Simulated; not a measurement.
# Where Lu_Sr-I_O puts its levels in the gap of SrO (Fm-3m), part 2 of 2

Wanted: the transition levels of a complex in SrO (Fm-3m), from a cell of 54 host atoms with 1 Sr and 1 O taken out and 1 Lu and 1 I put in.

Place-levels on r2SCAN runs: charge-transition levels and formation energies with image-charge correction and potential alignment at the atomic sites; PAW set soft_1.

So far: The starting structure; Charge states; Placing the levels, r2SCAN.

**3. Placing the levels, r2SCAN (continued)**

Levels between the charges placed, in eV above the valence top:

|  | gap (eV) | (+2/+1) | (+1/0) | (0/−1) |
| --- | --- | --- | --- | --- |
| r2SCAN | 3.80 | 3.66 | 3.81 | 3.80 |

Corrections by state:

```csv
charge,moment (μB),image terms and alignment (eV),band filling (eV),ε used,"over the lowest of its charge, as the program ranks them, band filling apart (eV)"
+2,0.0,1.447,-,21.43,0.000
+1,1.0,0.648,-,21.43,0.000
0,0.0,0.000,-,-,0.000
−1,1.0,-0.493,-0.500,21.43,0.000
0,2.0,0.000,-,-,0.337
```

The charged structures listed were also run neutral, and place-levels reads from each pair, by the potential or the spins, how wide the charge is by which they differ; that can be the carrier of either run.

```
charge  rms radius (Å)  spread where it is widest against the cell (Å)  wide from (Å)  reading
    +2             6.8                                            3.94           1.55     wide
    +1             6.8                                            3.96           1.55     wide
    −1             6.1                                            3.58           1.55     wide
```

The neutral runs of these pairs need not share the spin of the lowest neutral state, and very wide values only mean spread over the cell.

From the program's caveats on the states, each cut to its opening words:

- charge +2: it parts from the run at its places by a charge that spreads by about 3.9 Å along one vector (1.5 Å or more is wide), by its potential at epsilon 3.86, taken [...]
- charge +2, +1 (1 μB), 0, −1 (1 μB), 0 (2 μB): its alignment with the host at atomic sites is doubtful: the cell is too small to show whether the defect's potential has decayed: take a larger one
- charge +2: the far atoms show a dipole or second moment of the defect's charge, for which the correction takes or leaves out 4.099 eV: further moments aren't read, and [...]
- charge +1 (1 μB): how wide its charge is, is not read beside other atoms or cores, and a band state would take no correction
- charge +1 (1 μB): the far atoms show a dipole or second moment of the defect's charge, for which the correction takes or leaves out 4.174 eV: further moments aren't read, and [...]
- charge +1 (1 μB): its moments are held at its close (magnetization.spin_locking), by a field of 0.073 eV a Bohr magneton, and its energy and levels are of the state that this [...]
- charge +1 (1 μB), −1 (1 μB), 0 (2 μB): flagged: stability check not made
- charge 0: the far atoms show a dipole or second moment of the defect's charge, for which the correction takes or leaves out 4.1 eV: further moments aren't read, and the [...]
- charge −1 (1 μB): it parts from the run at its places by a charge that spreads by about 3.6 Å along one vector (1.5 Å or more is wide), by its potential at epsilon 3.86, taken [...]
- charge −1 (1 μB): a band-filling correction moves a carrier to the host's band edge, which changes its energy by -0.500 eV
- charge −1 (1 μB): the host's ions (past the first shell or, of a walk that freed a part, those that it held) aren't shown at rest: they stand up to 0.289 Å off their sites, 0.61 [...]
- charge −1 (1 μB): the far atoms show a dipole or second moment of the defect's charge, for which the correction takes or leaves out 4.209 eV: further moments aren't read, and [...]
- charge −1 (1 μB): its moments are held at its close (magnetization.spin_locking), by a field of 0.196 eV a Bohr magneton, and its energy and levels are of the state that this [...]
- charge 0 (2 μB): the far atoms show a dipole or second moment of the defect's charge, for which the correction takes or leaves out 4.339 eV: further moments aren't read, and [...]

Chemical potentials of the elements' reference phases, run alike. Formation energies (elemental references), with the Fermi level at the valence top and at the conduction bottom (gap 3.80 eV):

```
charge  at valence top (eV)  at conduction bottom (eV)  correction included (eV)
    +2                 0.29                       7.88                      1.45
    +1                 3.95                       7.75                      0.65
     0                 7.76                       7.76                      0.00
    −1                11.56                       7.76                     -0.99
```

| Fermi level (eV) | lowest formation energy (eV) |
| --- | --- |
| 0.00 | 0.29 |
| 0.35 | 0.98 |
| 0.69 | 1.67 |
| 1.04 | 2.36 |
| 1.38 | 3.05 |
| 1.73 | 3.74 |
| 2.07 | 4.43 |
| 2.42 | 5.12 |
| 2.76 | 5.81 |
| 3.11 | 6.50 |
| 3.45 | 7.19 |
| 3.80 | 7.75 |

**4. Effect of the sampling**

The relaxations' own energies give the levels at their sampling, for comparison.

Input file levels.relax_mesh.yaml:

```yaml
host:
  run: host.relax.run
  levels_from: { run: edges.relax.run }
states: [qm1_M1.relax.run, q0.relax.run, qp1_M1.relax.run, qp2.relax.run, q0_M2.relax.run]
chemical_potentials:
  Sr:
    energy: -3555.131429
    dataset: "<sha256 of the dataset>"
  Lu:
    energy: -14744.268682
    dataset: "<sha256 of the dataset>"
  O:
    energy: -565.989614
    dataset: <sha256 of the dataset>
  I:
    energy: -7528.116164
    dataset: "<sha256 of the dataset>"
```

On the command line:

```console
$ dft place-levels levels.relax_mesh.yaml -- --threads 4 --pin off --max-ram 15073MiB
```

Log:

```text
(+2/+1) 3.777 eV above the valence edge, 0.022 eV under the conduction edge
[...]
formation energy of charge +2: +0.297 eV with the Fermi level at the valence edge
formation energy of charge +1: +4.074 eV with the Fermi level at the valence edge
formation energy of charge 0: +7.917 eV with the Fermi level at the valence edge
formation energy of charge -1: +11.767 eV with the Fermi level at the valence edge
  edges by r2scan of host.levels_from (edges.relax.run), its mesh sampled to repeats of 32.84 Å (the valence edge +0.075 eV and the conduction edge -0.477 eV from those of the host's own run), gap 3.799 eV; the host is sampled to repeats of 10.95 Å
[... the lines on each state left out ...]
```

It took 0.17 s on 4 threads of Arm Neoverse V2, shared host.

Levels between neighbouring charges, in eV above the valence top:

```csv
,gap (eV),(+2/+1),(+1/0),(0/−1)
"one point at (¼, ¼, ¼)",3.80,3.78,3.84,3.85
a 2×2×2 shifted mesh,3.80,3.66,3.81,3.80
```

Going from one point at (¼, ¼, ¼) to a 2×2×2 shifted mesh moves the levels that carry no band-filling term by up to 0.11 eV and formation energies against the elements by up to 0.20 eV; band-filling terms, which differ between samplings, are in these energies.

**5. What came out**

```json
{
 "gap of the host": "3.80 eV (r2SCAN)",
 "level (plus 2/plus 1)": "3.66 eV above the valence top",
 "level (plus 1/0)": "3.81 eV above the valence top, past the conduction bottom, not a change between lowest states",
 "level (0/minus 1)": "3.80 eV above the valence top, at the conduction bottom, not a change between lowest states (4.30 eV above the valence top without the band-filling term)",
 "lowest of the charges placed, just above the valence top (0.02 eV)": "+2",
 "lowest of the charges placed, just below the conduction bottom (0.02 eV)": "+1",
 "lowest formation energy at mid-gap of the charges run, elemental references": "4.08 eV"
}
```

Of the charges placed (−1, 0, +1 and +2), the lowest changes at 3.66 eV (+2/+1) above the valence top, in a gap of 3.80 eV. (+2/+1) lies nearer to a band edge than the share of the finite-size correction in it (0.80 eV), and that correction holds for a localised charge alone. (+2/+1) and (+1/0) lie 0.14 and 0.02 eV from a band edge, less than the doubt on such levels. Charges above +2 were not placed, so these runs say nothing of levels that involve them. States placed: +2 at 0 μB; +1 at 1 μB; 0 at 0 μB and 2 μB; −1 at 1 μB. Other spin states or structures, where not listed, weren't placed. The program finds carriers beyond a band edge of the host and adds a band-filling term at charge −1 (-0.50 eV); steps to such a charge show no bound level, and a defect level inside a band would be read the same way. Lu and I is taken at its element; compounds, which aren't counted here, bound the chemical potentials and would shift these formation energies. Going from one point at (¼, ¼, ¼) to a 2×2×2 shifted mesh moves the levels that carry no band-filling term by up to 0.11 eV and formation energies against the elements by up to 0.20 eV; band-filling terms, which differ between samplings, are in these energies. The program doubts the alignment of potentials for at least one state, a sign that the cell is small. Limits: r2SCAN makes the gap too small and tends to spread out bound carriers; where a gas molecule sets a chemical potential or the host's formation energy, its binding is uncorrected; spin–orbit coupling, which can matter with heavy atoms, is left out; force components of up to 0.12 eV/Å remain in a run at the final settings.

[Logs are printed without paths, hosts, clocks, repeated set-up lines and the standing remarks that a program may print on its own settings, such as how far it seeks lower states.]

[Hosts, paths, dates, database ids (printed as entryN), source tags and the programs' standing remarks are cut or masked in the printed files.]

[Where a table of states has a column of steps, it counts the stored structures, which are thinned; the runs took as many ionic steps or more.]

[A defect's name tells the site on which it was built; relaxed atoms can leave that site.]

[For some hosts the program warned that the k-mesh of the response run may be too coarse for force constants and the static dielectric constant; such warnings are not shown here.]
